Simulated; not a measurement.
# Ge_Al in AlN (P6_3mc), charge −1, part 2 of 2

How does the lattice of AlN (P6_3mc) respond to Ge_Al at charge −1, and which states lie at the filling edge? The model is a cell of 72 host atoms with 1 Al taken out and 1 Ge put in.

Plane-wave PAW DFT, r2SCAN; relaxation and single points of a defect supercell at fixed charge in a uniform background.

So far. Step 2 (Geometry, r2SCAN): Among the bonds that opened: N40–Ge34 1.90 to 2.71 Å.

## (3) Single point on the relaxed structure

Level of this step: plane-wave PAW DFT, r2SCAN; single point of a charged defect supercell on the structure relaxed with r2SCAN; PAW set soft_1.

The relaxed structure is kept and the sampling changed to a 2×2×2 shifted mesh. This run also reports how far each state near the gap is spread.

The sampling is now a 2×2×2 shifted mesh.

qm1.point/input.yaml reads:

```yaml
crystal:
  checkpoint: "../qm1.relax.run"
  host: checkpoint
total_charge: -1
basis:
  ecutwfc: 500
  xc_grid: 2
hamiltonian:
  xc: r2scan
  pseudopotentials: { kind: paw, paw: { folder: soft_1 } }
kpoints:
  mp_grid: { grid: [2, 2, 2], shift: [0.5, 0.5, 0.5] }
scf:
  occupations: { method: fermi_dirac, width: 0.01 }
  max_iter: 60
output:
  forces: true
  eigenvalues: true
  charged_corrections:
    epsilon: [4.49, 4.49, 4.72]
    static_epsilon: [8.15, 8.15, 9.65]
    defect_position: [0.444444, 0.555556, 0.499602]
  eigenstates: { localisation: true }
  populations: true
  band_densities: [{ bands: [v1, v1] }, { bands: [c1, c1] }]
  write_density: true
  write_potential: true
  volumetric_format: npy
checkpoint:
  read: "../qm1.relax.run"
  write: "../qm1.point.run"
  compress: false
  write_wavefunctions: false
  write_every: 100000
```

Command:

```sh
$ dft run input.yaml --threads 4 --pin off --max-ram 7536MiB --backend cpu --events-out ev --progress --plain --runs-dir out
```

Numbers of over 12 decimals in the logs are rounded to 6 here.

Output:

```text
[...]
crystal.checkpoint: the structure is that of <dir>, a `relax` run, at its step 12: its result, under r2scan at a charge of -1 e; 72 atoms read, 0 with a starting moment; crystal.structure_sha256 for this input is
[...]
Crystal: 72 atoms, lattice volume = 748.907 Å³
Basis set: ecut = 500 eV, 18913 PW (Γ), exchange–correlation on 144×144×150 points (8 copies of the dense FFT grid, shifted against one another)
Bands: 222, of which v1, the nominal top of the filled ones, is band 150 counted from 1 (149 counted from 0)
Symmetry: 1 space group operations
[...]
k-points: 4 of 8 (time reversal used)
[...]
Stability of the state it starts from, as read at its close in the unpolarized treatment: not read negative (Ritz values of 1 − χ₀K, real part plus size of imaginary part, from 0.98 to 1.5, by its mixing steps under no symmetry)
[...]
SCF iter   6: F=-37171.997233 eV  HF=-37171.997233 eV  |F-HF|=4.36e-9  |Δ(HF+E_count)|=   2.74e-7  Δρ=3.66e-6  dr2=7.49e-8  dr2_τ=5.98e-9  ethr=3.33e-11  ⟨swp⟩=9.8  Hψ=5730  notcnv=0
SCF 1 converged in 6 iterations: F = -37171.997233 eV  dr2 = 7.49e-8
[...]
SCF converged after 6 iterations
Free energy (F): -37171.997233 eV
[...]
Internal energy: -37171.997233 eV  (E = F + TS)
E sigma→0 (E₀):  -37171.997233 eV
Fermi energy:    11.097881 eV
[...]
--- Forces (eV/Å), atoms counted from 1 ---
  atom   1  Al     0.02012364    -0.02002786    -0.02370114
  atom   2  Al    -0.04296289     0.02138921    -0.03524027
  [... 8 atoms left out ...]
  atom  11  N      0.04139510    -0.01323125     0.02881532
  [... 14 atoms left out ...]
  atom  26  Al    -0.02016163     0.00292337    -0.02413417
  [... 7 atoms left out ...]
  atom  34  Ge    -0.00599787     0.00465295    -0.02414577
  atom  35  N      0.02773065    -0.02389465     0.02411913
  [... 4 atoms left out ...]
  atom  40  N     -0.04977367     0.03900137     0.07686930
  [... 1 atom left out ...]
  atom  42  Al    -0.02157907     0.00969635    -0.02625682
  atom  43  N      0.02522196    -0.02303878     0.03146519
  [... 14 atoms left out ...]
  atom  58  Al    -0.01179991     0.01787265    -0.01969745
  [... 7 atoms left out ...]
  atom  66  Al    -0.03929445     0.02362130    -0.03651825
  [... 6 atoms left out ...]
  max |Σ_I F_I| component: 1.27e-2 eV/Å
[...]
F Makov-Payne    = n/a  (the rows are of the electrons' constant alone; dft place-levels tells what screens the charge)
[...]
--- Band table (eV) ---
[...]
[... further k-points left out ...]
--- Löwdin populations: 72 sites ---
  site symbol       q [e]
     0     Al      1.8692
     1     Al      1.8770
  [... 8 atoms left out ...]
    10      N      5.9875
  [... 14 atoms left out ...]
    25     Al      1.8768
  [... 7 atoms left out ...]
    33     Ge     13.4251
    34      N      5.9861
  [... 4 atoms left out ...]
    39      N      6.1176
  [... 1 atom left out ...]
    41     Al      1.8769
    42      N      5.9873
  [... 14 atoms left out ...]
    57     Al      1.8767
  [... 7 atoms left out ...]
    65     Al      1.8770
  [... 6 atoms left out ...]
  spilling = 0.008299 (of n_electrons = 300.000000)
--- Band densities, each state counted as filled ---
  window                                       electrons  max residual (eV)  cut levels
  bands: [v1, v1]                               2.000000             1.3e-9           0
  bands: [c1, c1]                               2.000000             8.4e-5           0
```

Wall time 77 s (4 threads of Arm Neoverse V1, shared host); peak memory 4.1 GiB.

The column dr2 measures how far the density is from self-consistency, as an energy; F and HF (Harris–Foulkes) agree once it is small.

Under r2SCAN at a 2×2×2 shifted mesh the largest force component on this structure is 0.08 eV/Å.

From eigenstates.tsv, first k-point; energies on the run's zero. The participation number counts the atoms that a state is spread over, of 72; bands count from 0.

| spin | band | energy (eV) | occupation | participation | largest share on | share |
| --- | --- | --- | --- | --- | --- | --- |
| both | 144 | 6.683 | 2.00 | 35.6 | N39 | 0.08 |
| both | 145 | 6.834 | 2.00 | 15.1 | N40 | 0.15 |
| both | 146 | 6.920 | 2.00 | 11.8 | N36 | 0.24 |
| both | 147 | 6.977 | 2.00 | 10.4 | N40 | 0.21 |
| both | 148 | 7.216 | 2.00 | 12.6 | N40 | 0.22 |
| both | 149 | 9.791 | 2.00 | 6.1 | Ge34 | 0.30 |
| both | 150 | 12.440 | 0.00 | 17.4 | Ge34 | 0.19 |
| both | 151 | 12.602 | 0.00 | 16.3 | Ge34 | 0.20 |
| both | 152 | 13.022 | 0.00 | 54.1 | Ge34 | 0.05 |
| both | 153 | 13.133 | 0.00 | 65.3 | Ge34 | 0.03 |
| both | 154 | 13.237 | 0.00 | 64.6 | Al18 | 0.03 |

Under r2SCAN at the first k-point of a 2×2×2 shifted mesh, the highest filled state is spread over 6 of 72 atoms, and the lowest empty one, 2.65 eV above it, is spread over 17 of 72 atoms.

Löwdin populations of the atoms near the centre, and their excess over far atoms of the same element, which can also hold differences between inequivalent host sites (the log counts sites from 0):

```
atom  distance from the centre (Å)  electrons  excess
Ge34                          0.05     13.425       -
 N35                          1.99      5.986  -0.092
 N43                          2.00      5.987  -0.091
 N11                          2.00      5.987  -0.091
 N40                          2.76      6.118   0.039
Al58                          3.09      1.877   0.005
Al26                          3.09      1.877   0.005
Al66                          3.09      1.877   0.006
```

Smooth density of the highest filled band in the ac plane at fractional y = 0.556, through the centre, with atoms of Al and N and Ge within 0.45 Å of it.

Values in Å⁻³, 13 rows by 16 columns, each cell a mean:
```
 0.00  0.00  0.00  0.00  0.00  0.00  0.01  0.01  0.00  0.00  0.00  0.00  0.00  0.00  0.00  0.00
 0.00  0.00  0.00  0.00  0.00  0.01  0.08  0.14  0.04  0.00  0.00  0.00  0.00  0.00  0.00  0.00
 0.00  0.00  0.00  0.00  0.00  0.00  0.12  0.33  0.03  0.00  0.00  0.00  0.00  0.00  0.00  0.00
 0.00  0.00  0.00  0.00  0.00  0.01  0.16  0.35  0.05  0.00  0.00  0.00  0.00  0.00  0.00  0.00
 0.00  0.00  0.00  0.00  0.00  0.02  0.04  0.04  0.03  0.01  0.00  0.00  0.00  0.00  0.00  0.00
 0.00  0.00  0.00  0.00  0.01  0.07  0.17  0.16  0.14  0.03  0.00  0.00  0.00  0.00  0.00  0.00
 0.00  0.00  0.00  0.00  0.00  0.02  0.01 -0.10  0.04  0.01  0.00  0.00  0.00  0.00  0.00  0.00
 0.00  0.00  0.00  0.00  0.01  0.01  0.00  0.00  0.00  0.01  0.00  0.00  0.00  0.00  0.00  0.00
 0.00  0.00  0.00  0.00  0.00  0.00  0.00  0.00  0.00  0.00  0.00  0.00  0.00  0.00  0.00  0.00
 0.00  0.00  0.00  0.00  0.00  0.00  0.00  0.00  0.00  0.00  0.00  0.00  0.00  0.00  0.00  0.00
 0.00  0.00  0.00  0.00  0.00  0.00  0.00  0.00  0.00  0.00  0.00  0.00  0.01  0.00  0.00  0.00
 0.00  0.00  0.00  0.00  0.00  0.00  0.00  0.00  0.00  0.00  0.00  0.00  0.00  0.00  0.00  0.00
 0.00  0.00  0.00  0.00  0.00  0.00  0.00  0.00  0.00  0.00  0.00  0.00  0.00  0.00  0.00  0.00
```
Columns run along a (9.3 Å), rows up along c (10.0 Å). Atoms in or near the plane, at fractional coordinates: Al at (0.11, 0.50), N at (0.11, 0.19), Al at (0.11, 0.00), N at (0.11, 0.69), Ge at (0.44, 0.50), N at (0.44, 0.18), Al at (0.44, 0.98), N at (0.44, 0.78), Al at (0.78, 0.50), N at (0.78, 0.19), Al at (0.78, 0.00), N at (0.78, 0.69).

Smooth density of the lowest empty band in the ac plane at fractional y = 0.556, through the centre, with atoms of Al and N and Ge within 0.45 Å of it.

Values in units of 1e-2 Å⁻³, 13 rows by 16 columns, each cell a mean:
```
0.0 0.0 0.0 0.0 0.0 0.0 0.0 0.0 0.0 0.0 0.0 0.0 0.0 0.0 0.0 0.0
0.2 0.1 0.1 0.0 0.1 0.2 0.2 0.1 0.2 0.1 0.1 0.0 0.1 0.1 0.1 0.1
0.5 0.1 0.1 0.1 0.1 0.3 1.2 1.2 0.8 0.2 0.1 0.1 0.1 0.3 0.6 0.8
0.4 0.5 1.1 0.2 0.3 0.3 0.2 0.2 0.2 0.3 0.2 0.5 0.9 0.5 0.5 0.7
0.1 0.9 1.1 0.3 1.4 1.7 0.7 0.3 1.5 2.0 1.0 0.4 1.5 0.4 0.1 0.1
0.1 0.1 0.2 1.1 2.3 3.7 2.1 1.4 3.7 3.7 2.0 0.7 0.1 0.1 0.0 0.0
0.1 0.0 0.1 0.4 0.9 2.3 2.3 2.9 2.0 1.7 0.8 0.3 0.1 0.0 0.0 0.0
0.0 0.2 0.4 0.3 0.2 0.3 0.6 0.2 0.2 0.2 0.2 0.4 0.4 0.2 0.0 0.0
0.0 0.1 0.3 0.4 0.2 0.1 0.1 0.1 0.1 0.2 0.3 0.4 0.2 0.1 0.0 0.0
0.1 0.3 0.2 0.1 0.1 0.0 0.1 0.1 0.0 0.1 0.2 0.1 0.4 0.2 0.0 0.0
0.1 0.6 0.5 0.0 0.0 0.0 0.2 0.4 0.1 0.0 0.0 0.2 0.8 0.3 0.0 0.0
0.2 0.2 0.1 0.0 0.0 0.0 0.0 0.0 0.0 0.0 0.0 0.0 0.1 0.1 0.2 0.2
0.2 0.1 0.0 0.0 0.0 0.0 0.0 0.0 0.0 0.0 0.0 0.0 0.0 0.1 0.2 0.2
```
Columns run along a (9.3 Å), rows up along c (10.0 Å). Atoms in or near the plane, at fractional coordinates: Al at (0.11, 0.50), N at (0.11, 0.19), Al at (0.11, 0.00), N at (0.11, 0.69), Ge at (0.44, 0.50), N at (0.44, 0.18), Al at (0.44, 0.98), N at (0.44, 0.78), Al at (0.78, 0.50), N at (0.78, 0.19), Al at (0.78, 0.00), N at (0.78, 0.69).

Valence density in the ac plane at fractional y = 0.556, through the centre, with atoms of Al and N and Ge within 0.45 Å of it. It is the smooth field of the valence electrons, not physical close to the nuclei.

Values in e/Å³, 13 rows by 16 columns, each cell a mean:
```
 0  0  0  0  0  0  0  0  0  0  0  0  0  0  0  1
 0  0  0  0  0  0  1  1  0  0  0  0  0  0  0  0
 0  0  0  0  0  0  2  3  1  0  0  0  0  0  0  0
 1  2  2  1  0  0  1  2  1  0  0  1  3  2  0  0
 1  2  2  0  0  0  0  0  0  0  0  1  2  1  0  0
 0  0  0  0  0  0  2  4  1  0  0  0  0  0  0  0
 0  0  0  0  0  0  8 21  2  0  0  0  0  0  0  0
 0  0  0  0  0  0  0  1  0  0  0  0  0  0  0  0
 0  0  0  0  0  0  0  0  0  0  0  0  0  0  0  0
 0  1  1  0  0  0  1  1  0  0  0  1  1  1  0  0
 1  3  3  1  0  0  2  3  1  0  0  1  3  2  0  0
 0  1  1  0  0  0  1  1  0  0  0  0  1  1  0  0
 0  0  0  0  0  0  0  0  0  0  0  0  0  0  0  0
```
Columns run along a (9.3 Å), rows up along c (10.0 Å). Atoms in or near the plane, at fractional coordinates: Al at (0.11, 0.50), N at (0.11, 0.19), Al at (0.11, 0.00), N at (0.11, 0.69), Ge at (0.44, 0.50), N at (0.44, 0.18), Al at (0.44, 0.98), N at (0.44, 0.78), Al at (0.78, 0.50), N at (0.78, 0.19), Al at (0.78, 0.00), N at (0.78, 0.69).

From the caveats of place-levels on the r2SCAN run of this state at a 2×2×2 shifted mesh, each cut to its opening words:

- charge −1: its displacements don't fall off away from the defect: farther atoms stand 0.031 Å off the host's places

## (4) Summary of results

```
charge                                                                 : −1
total moment                                                           : none, the run has no spin polarisation
energy gained in the first finished relaxation of this state as set up : 4.52 eV, from the randomly displaced start
largest displacement from the ideal sites                              : 0.85 Å
neighbours of Ge34                                                     : N 2.01, N 2.01, N 2.01, N 2.71, Al 3.09, Al 3.09, Al 3.09, Al 3.09, Al 3.10, Al 3.10, Al 3.13, Al 3.13, Al 3.13 Å
correction by place-levels, image charge and alignment (r2SCAN)        : 0.08 eV
move of Ge34 off its site                                              : 0.04 Å
highest filled state at the first k-point                              : spread over 6 of 72 atoms
lowest empty state at the first k-point                                : 2.65 eV above it, spread over 17 of 72 atoms
```

What this shows: At charge −1 the cell relaxes by 4.52 eV from its start (a figure that depends in part on that start) in its first finished relaxation; after the last one (r2SCAN) atoms stand up to 0.85 Å from the ideal sites; at the first k-point the highest filled state is spread over 6 of 72 atoms and the lowest empty one lies 2.65 eV above it. place-levels (r2SCAN) holds charge −1 at 0 μB, and puts (0/−1) at 3.73 eV (no change of the lowest state) above the valence top, with a gap of 4.88 eV. The energy fell by 4.523 eV from the randomly displaced start; against the sites as typed, N40 ends farthest off, by 0.85 Å, once the mean shift is taken out. Against a neutral run at the same places, place-levels reads the difference in charge as narrow (1.70 Å where it is widest against the cell, wide from 1.72 Å); the carrier so read can be that of either run. Limits: r2SCAN makes the gap too small and tends to spread out bound carriers.

[Logs are printed without paths, hosts, clocks, repeated set-up lines and the standing remarks that a program may print on its own settings, such as how far it seeks lower states.]

[Hosts, paths, dates, database ids (printed as entryN), source tags and the programs' standing remarks are cut or masked in the printed files.]

[A defect's name tells the site on which it was built; relaxed atoms can leave that site.]

[For some hosts the program warned that the k-mesh of the response run may be too coarse for force constants and the static dielectric constant; such warnings are not shown here.]
